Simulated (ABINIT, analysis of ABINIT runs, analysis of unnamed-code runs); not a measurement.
# Reproducing a measured local vibrational mode: N3VH centre in diamond (ABINIT), part 2 of 2

Aim: the local vibrational mode of the N3VH centre in diamond, to be set beside the measurement. Set-up: PBE, PseudoDojo 0.4.1 PBE, 32-site cell, PBE lattice, k: the single point 1/4 1/4 1/4. The model is a cell of 32 host atoms with 1 site emptied, N put on another atom's site, N put on another atom's site, N put on another atom's site and H put in between. The frequencies come from force constants among the defect atom and its neighbours, with the masses of the isotopes named. Other potentials or another program check that the number doesn't hang on one set of files.

ABINIT 10.8.3; PBE, PseudoDojo 0.4.1 PBE, 32-site cell, PBE lattice, k: the single point 1/4 1/4 1/4.

So far. Step 2 (Relaxation, charge 0): Neighbours of the added atoms: H32: C31 1.07, N25 1.96, N22 1.96 Å.

**3. Atom N22 moved by 0.015 A along x**

Force constants come from the forces after small displacements. One such run is shown.

This step: ABINIT plane-wave DFT, PBE, PseudoDojo 0.4.1 PBE potentials; single point of a defect supercell.

Input file run.abi:

```
# N3VH centre in diamond
acell 3*1.0 Angstrom
rprim
    -3.573030914    3.573030914    3.573030914
     3.573030914   -3.573030914    3.573030914
     3.573030914    3.573030914   -3.573030914
natom 32
ntypat 3
znucl 6 7 1
typat 1 1 1 1 1 1 1 1 1 1 1 1 1 1 1 1 1 1 1 1 1 2 1 1 2 2 1 1 1 1 1 3
xred
    -0.000303534   -0.001403445    0.499415899
     0.000682243    0.255726988    0.256532410
[... 3 atom lines left out ...]
     0.256747103    0.255642637    0.000279704
     0.243403479    0.497770950    0.742536326
     0.243381498    0.741703957    0.498548929
[... 1 atom line left out ...]
     0.498798415    0.242233963    0.742443931
     0.498828240    0.741677999    0.243067365
[... 2 atom lines left out ...]
     0.742769585    0.497713355    0.243031866
[... 7 atom lines left out ...]
     0.226381870    0.500461026    0.501270445
[... 2 atom lines left out ...]
     0.499363070    0.225159077    0.499051443
     0.499371408    0.498261888    0.225961589
[... 4 atom lines left out ...]
     0.765770541    0.764651216    0.765450954
     0.592165597    0.590978816    0.591806831
pseudos "C.upf, N.upf, H.upf"
ecut 37.8
kptopt 0
nkpt 1
kpt 0.25 0.25 0.25
nsym 1
chkprim 0
maxnsym 12000
nband 70
occopt 3
tsmear 0.01 eV
nstep 100
diemac 4.0
tolvrs 1e-9
optforces 1
nbdbuf 2
iomode 3
prtwf 0
prteig 0
prtebands 0
prtden 0
```

Launch:

```bash
$ OMP_NUM_THREADS=1 abinit run.abi > run.log
```

Numbers of over 12 decimals in the logs are rounded to 6 here.

The log of the run:

```text
Symmetries : space group P1 (#  1); Bravais aP (primitive triclinic)
================================================================================
 Values of the parameters that define the memory need of the present run
     intxc =       0    ionmov =       0      iscf =       7    lmnmax =       4
     lnmax =       4     mgfft =      72  mpssoang =       2    mqgrid =    3001
     natom =      32  nloc_mem =       1    nspden =       1   nspinor =       1
    nsppol =       1      nsym =       1    n1xccc =    2501    ntypat =       3
    occopt =       3   xclevel =       2
-    mband =          70        mffmem =           1         mkmem =           1
       mpw =       13700          nfft =      373248          nkpt =           1
================================================================================
  Rough estimation (10% accuracy) of disk space for files :
_ WF disk file :     14.635 Mbytes ; DEN or POT disk file :      2.850 Mbytes.
================================================================================

--------------------------------------------------------------------------------
------------- Echo of variables that govern the present computation ------------
--------------------------------------------------------------------------------
-
- outvars: echo of selected default values
-   iomode0 =  0 , fftalg0 =312 , wfoptalg0 =  0
-
- outvars: echo of global parameters not present in the input file
-  max_nthreads =    1
-
 -outvars: echo values of preprocessed input variables --------
-          iomode           3
            acell      1.8897261259E+00  1.8897261259E+00  1.8897261259E+00 Bohr
              amu      1.20110000E+01  1.40067400E+01  1.00794000E+00
          chkprim           0
           diemac      4.00000000E+00
             ecut      3.78000000E+01 Hartree
-          fftalg         312
              ixc     -101130
              kpt      2.50000000E-01  2.50000000E-01  2.50000000E-01
           kptopt           0
          maxnsym    ***
            natom          32
            nband          70
           nbdbuf           2
            ngfft          72      72      72
             nkpt           1
            nstep         100
             nsym           1
           ntypat           3
              occ      2.000000  2.000000  2.000000  2.000000  2.000000  2.000000
                       2.000000  2.000000  2.000000  2.000000  2.000000  2.000000
                       2.000000  2.000000  2.000000  2.000000  2.000000  2.000000
                       2.000000  2.000000  2.000000  2.000000  2.000000  2.000000
                       2.000000  2.000000  2.000000  2.000000  2.000000  2.000000
                       2.000000  2.000000  2.000000  2.000000  2.000000  2.000000
                       2.000000  2.000000  2.000000  2.000000  2.000000  2.000000
                       2.000000  2.000000  2.000000  2.000000  2.000000  2.000000
                       2.000000  2.000000  2.000000  2.000000  2.000000  2.000000
                       2.000000  2.000000  2.000000  2.000000  2.000000  2.000000
                       2.000000  2.000000  2.000000  2.000000  0.000000  0.000000
                       0.000000  0.000000  0.000000  0.000000
           occopt           3
        optforces           1
           prtden           0
        prtebands           0
           prteig           0
            prtwf           0
            rprim     -3.5730309140E+00  3.5730309140E+00  3.5730309140E+00
                       3.5730309140E+00 -3.5730309140E+00  3.5730309140E+00
                       3.5730309140E+00  3.5730309140E+00 -3.5730309140E+00
          spgroup           1
           tolvrs      1.00000000E-09
           tsmear      3.67493222E-04 Hartree
            typat      1  1  1  1  1  1  1  1  1  1  1  1  1  1  1  1  1  1  1  1
                       1  2  1  1  2  2  1  1  1  1  1  3
           xangst      1.7804984301E+00  1.7883584621E+00 -1.7905275348E+00
                       1.8278809897E+00  5.3154730347E-03 -4.4012237496E-04
                       1.7804456385E+00 -1.7848695796E+00  1.7825715705E+00
                       5.3778031441E+00  1.2386504787E-02  6.7211141153E-03
                      -3.0761509430E-03  1.8354254123E+00 -8.6162925885E-04
                      -2.9469001227E-03  4.9456822002E-03  1.8297849900E+00
                       3.5619680850E+00  1.7442424102E+00 -4.8661000827E-03
                       3.5618522866E+00  8.0918431109E-04  1.7384100482E+00
                      -1.7925943117E+00  1.7885406152E+00  1.7828394585E+00
[...]
xcart      3.3646544004E+00  3.3795077083E+00 -3.3836066617E+00
[...]
xred     -3.0353400000E-04 -1.4034450000E-03  4.9941589900E-01
[...]
znucl        6.00000    7.00000    1.00000

================================================================================

 chkinp: Checking input parameters for consistency.

================================================================================
== DATASET  1 ==================================================================

iteration_state: {dtset: 1, }
dimensions: {natom: 32, nkpt: 1, mband: 70, nsppol: 1, nspinor: 1, nspden: 1, mpw: 13700, }
cutoff_energies: {ecut:  37.8, pawecutdg:  -1.0, }
[...]
cartesian forces (eV/Angstrom) at end:
[...]
29     -0.011606     0.00921313     0.00827766
   30      0.00849074     0.00697437     0.00373098
   31      0.000534383     0.00228067     0.00215777
   32      0.0084433     0.00671996     0.00774265
 frms,max,avg= 6.6509617E-02 5.6622532E-01   9.219E-09  9.822E-08 -7.126E-09 e/A
 length scales=  1.889726125908  1.889726125908  1.889726125908 bohr
              =  1.000000000000  1.000000000000  1.000000000000 angstroms
 Fermi (or HOMO) energy (hartree) =   0.46083   Average Vxc (hartree)=  -0.48677
 Eigenvalues (hartree) for nkpt=   1  k points:
 kpt#   1, nband= 70, wtk=  1.00000, kpt=  0.2500  0.2500  0.2500 (reduced coord)
  -0.39984   -0.39736   -0.39694   -0.36295   -0.28860   -0.28854   -0.23444   -0.21846
  -0.21830   -0.21669   -0.21308   -0.21290   -0.20931   -0.20655   -0.20653   -0.16258
  -0.06048   -0.06027   -0.05502   -0.05191   -0.05183   -0.04629   -0.04623   -0.04590
  -0.03945   -0.03322   -0.03304    0.01720    0.08112    0.08194    0.08698    0.08752
   0.08757    0.08939    0.10216    0.10239    0.10244    0.11005    0.11018    0.11419
   0.12886    0.13200    0.13204    0.14848    0.15677    0.15680    0.16753    0.16785
   0.17610    0.17902    0.17954    0.17971    0.18071    0.21675    0.21711    0.22012
   0.28077    0.28105    0.28109    0.28870    0.28877    0.33440    0.35392    0.35428
[...]
occupation numbers for kpt#   1
   2.00000    2.00000    2.00000    2.00000    2.00000    2.00000    2.00000    2.00000
   2.00000    2.00000    2.00000    2.00000    2.00000    2.00000    2.00000    2.00000
   2.00000    2.00000    2.00000    2.00000    2.00000    2.00000    2.00000    2.00000
   2.00000    2.00000    2.00000    2.00000    2.00000    2.00000    2.00000    2.00000
   2.00000    2.00000    2.00000    2.00000    2.00000    2.00000    2.00000    2.00000
   2.00000    2.00000    2.00000    2.00000    2.00000    2.00000    2.00000    2.00000
   2.00000    2.00000    2.00000    2.00000    2.00000    2.00000    2.00000    2.00000
   2.00000    2.00000    2.00000    2.00000    2.00000    2.00000    2.00000    2.00000
[...]
iteration_state     : {dtset: 1, }
comment             : Components of total free energy in Hartree
kinetic             :  1.40885676792260E+02
hartree             :  2.00684215310373E+01
xc                  : -7.02685207916268E+01
Ewald energy        : -2.04572343018730E+02
psp_core            :  1.42176698995630E+01
local_psp           : -8.90554473242656E+01
non_local_psp       : -1.13329517114459E+01
internal            : -2.00057494623208E+02
'-kT*entropy'       :  2.00523329917661E-15
total_energy        : -2.00057494623208E+02
total_energy_eV     : -5.44384175759538E+03
band_energy         :  3.23761177445253E+00

 Cartesian components of stress tensor (hartree/bohr^3)
  sigma(1 1)=  1.07999320E-05  sigma(3 2)=  5.10351107E-05
  sigma(2 2)=  1.90063472E-05  sigma(3 1)=  5.00709918E-05
  sigma(3 3)=  1.89667826E-05  sigma(2 1)=  5.00416027E-05

-Cartesian components of stress tensor (GPa)         [Pressure= -4.7832E-01 GPa]
- sigma(1 1)=  3.17744971E-01  sigma(3 2)=  1.50150480E+00
- sigma(2 2)=  5.59186040E-01  sigma(3 1)=  1.47313944E+00
- sigma(3 3)=  5.58022011E-01  sigma(2 1)=  1.47227478E+00

== END DATASET(S) ==============================================================
================================================================================

 -outvars: echo values of variables after computation  --------
-          iomode           3
            acell      1.8897261259E+00  1.8897261259E+00  1.8897261259E+00 Bohr
              amu      1.20110000E+01  1.40067400E+01  1.00794000E+00
          chkprim           0
           diemac      4.00000000E+00
             ecut      3.78000000E+01 Hartree
           etotal     -2.0005749462E+02
            fcart      1.5057906536E-04  3.5150534816E-05 -1.6880870956E-04
[...]
-          fftalg         312
              ixc     -101130
              kpt      2.50000000E-01  2.50000000E-01  2.50000000E-01
           kptopt           0
          maxnsym    ***
            natom          32
            nband          70
           nbdbuf           2
            ngfft          72      72      72
             nkpt           1
            nstep         100
             nsym           1
           ntypat           3
              occ      2.000000  2.000000  2.000000  2.000000  2.000000  2.000000
[...]
2.000000  2.000000  2.000000  2.000000  2.000000  2.000000
                       2.000000  2.000000  2.000000  2.000000  2.000000  2.000000
                       2.000000  2.000000  2.000000  2.000000  2.000000  2.000000
                       2.000000  2.000000  2.000000  2.000000  2.000000  2.000000
                       2.000000  2.000000  2.000000  2.000000  0.000000  0.000000
                       0.000000  0.000000  0.000000  0.000000
           occopt           3
        optforces           1
           prtden           0
        prtebands           0
           prteig           0
            prtwf           0
            rprim     -3.5730309140E+00  3.5730309140E+00  3.5730309140E+00
[...]
spgroup           1
           strten      1.0799932037E-05  1.9006347174E-05  1.8966782645E-05
[...]
tolvrs      1.00000000E-09
           tsmear      3.67493222E-04 Hartree
            typat      1  1  1  1  1  1  1  1  1  1  1  1  1  1  1  1  1  1  1  1
                       1  2  1  1  2  2  1  1  1  1  1  3
           xangst      1.7804984301E+00  1.7883584621E+00 -1.7905275348E+00
[...]
xcart      3.3646544004E+00  3.3795077083E+00 -3.3836066617E+00
[...]
xred     -3.0353400000E-04 -1.4034450000E-03  4.9941589900E-01
[...]
7.5063336900E-01 -5.3157220000E-03  4.9898465600E-01
                       7.4281705800E-01  2.4741968100E-01  2.4821239400E-01
                       7.5060266900E-01  4.9815169600E-01 -4.5532660000E-03
                       7.6577054100E-01  7.6465121600E-01  7.6545095400E-01
                       5.9216559700E-01  5.9097881600E-01  5.9180683100E-01
            znucl        6.00000    7.00000    1.00000

================================================================================
[key lines of the parts left out:]
pressure_GPa:  -4.7832E-01
```

Forces of up to 0.59 eV/Å remain, so this geometry is not at rest at this level.

**4. Local vibrational modes**

Analysis of the runs above: force constants by central differences of ABINIT plane-wave DFT, PBE, PseudoDojo 0.4.1 PBE potentials forces among the atoms nearest to a defect, the others at rest.

The modes with the largest weight on the probed atoms (the light atom of a pair), for the masses of each isotope. Modes of the displaced atoms (local only where they lie over the host's phonons):

```csv
isotopes,mode (cm⁻¹),share of the defect atoms
H,3171,0.927
H,1337,0.833
H,1336,0.833
```

**5. Results**

```
distance from the defect atom to its nearest neighbour : 1.075 Å
C-H stretch, 1H                                        : 3171 cm⁻¹
C-H bend, 1H                                           : 1337 cm⁻¹
```

What this shows: C-H stretch, 1H: computed 3171 cm⁻¹, measured 3107 cm⁻¹; 64 cm⁻¹ (2 %) above the measurement. C-H bend, 1H: computed 1337 cm⁻¹, measured 1405 cm⁻¹; 68 cm⁻¹ (5 %) below the measurement. The computed value is harmonic, while the measured line is the anharmonic fundamental, which for X–H stretches usually lies a few per cent lower. Only the named neighbours move, so modes near the host's band are approximate. Limits: the periodic copies of the defect are only 6.2 Å apart.

[Logs are printed without paths, hosts, clocks, repeated set-up lines and the standing remarks that a program may print on its own settings, such as how far it seeks lower states.]

[Hosts, paths, dates, database ids (printed as entryN), source tags and the programs' standing remarks are cut or masked in the printed files.]

[For some hosts the program warned that the k-mesh of the response run may be too coarse for force constants and the static dielectric constant; such warnings are not shown here.]
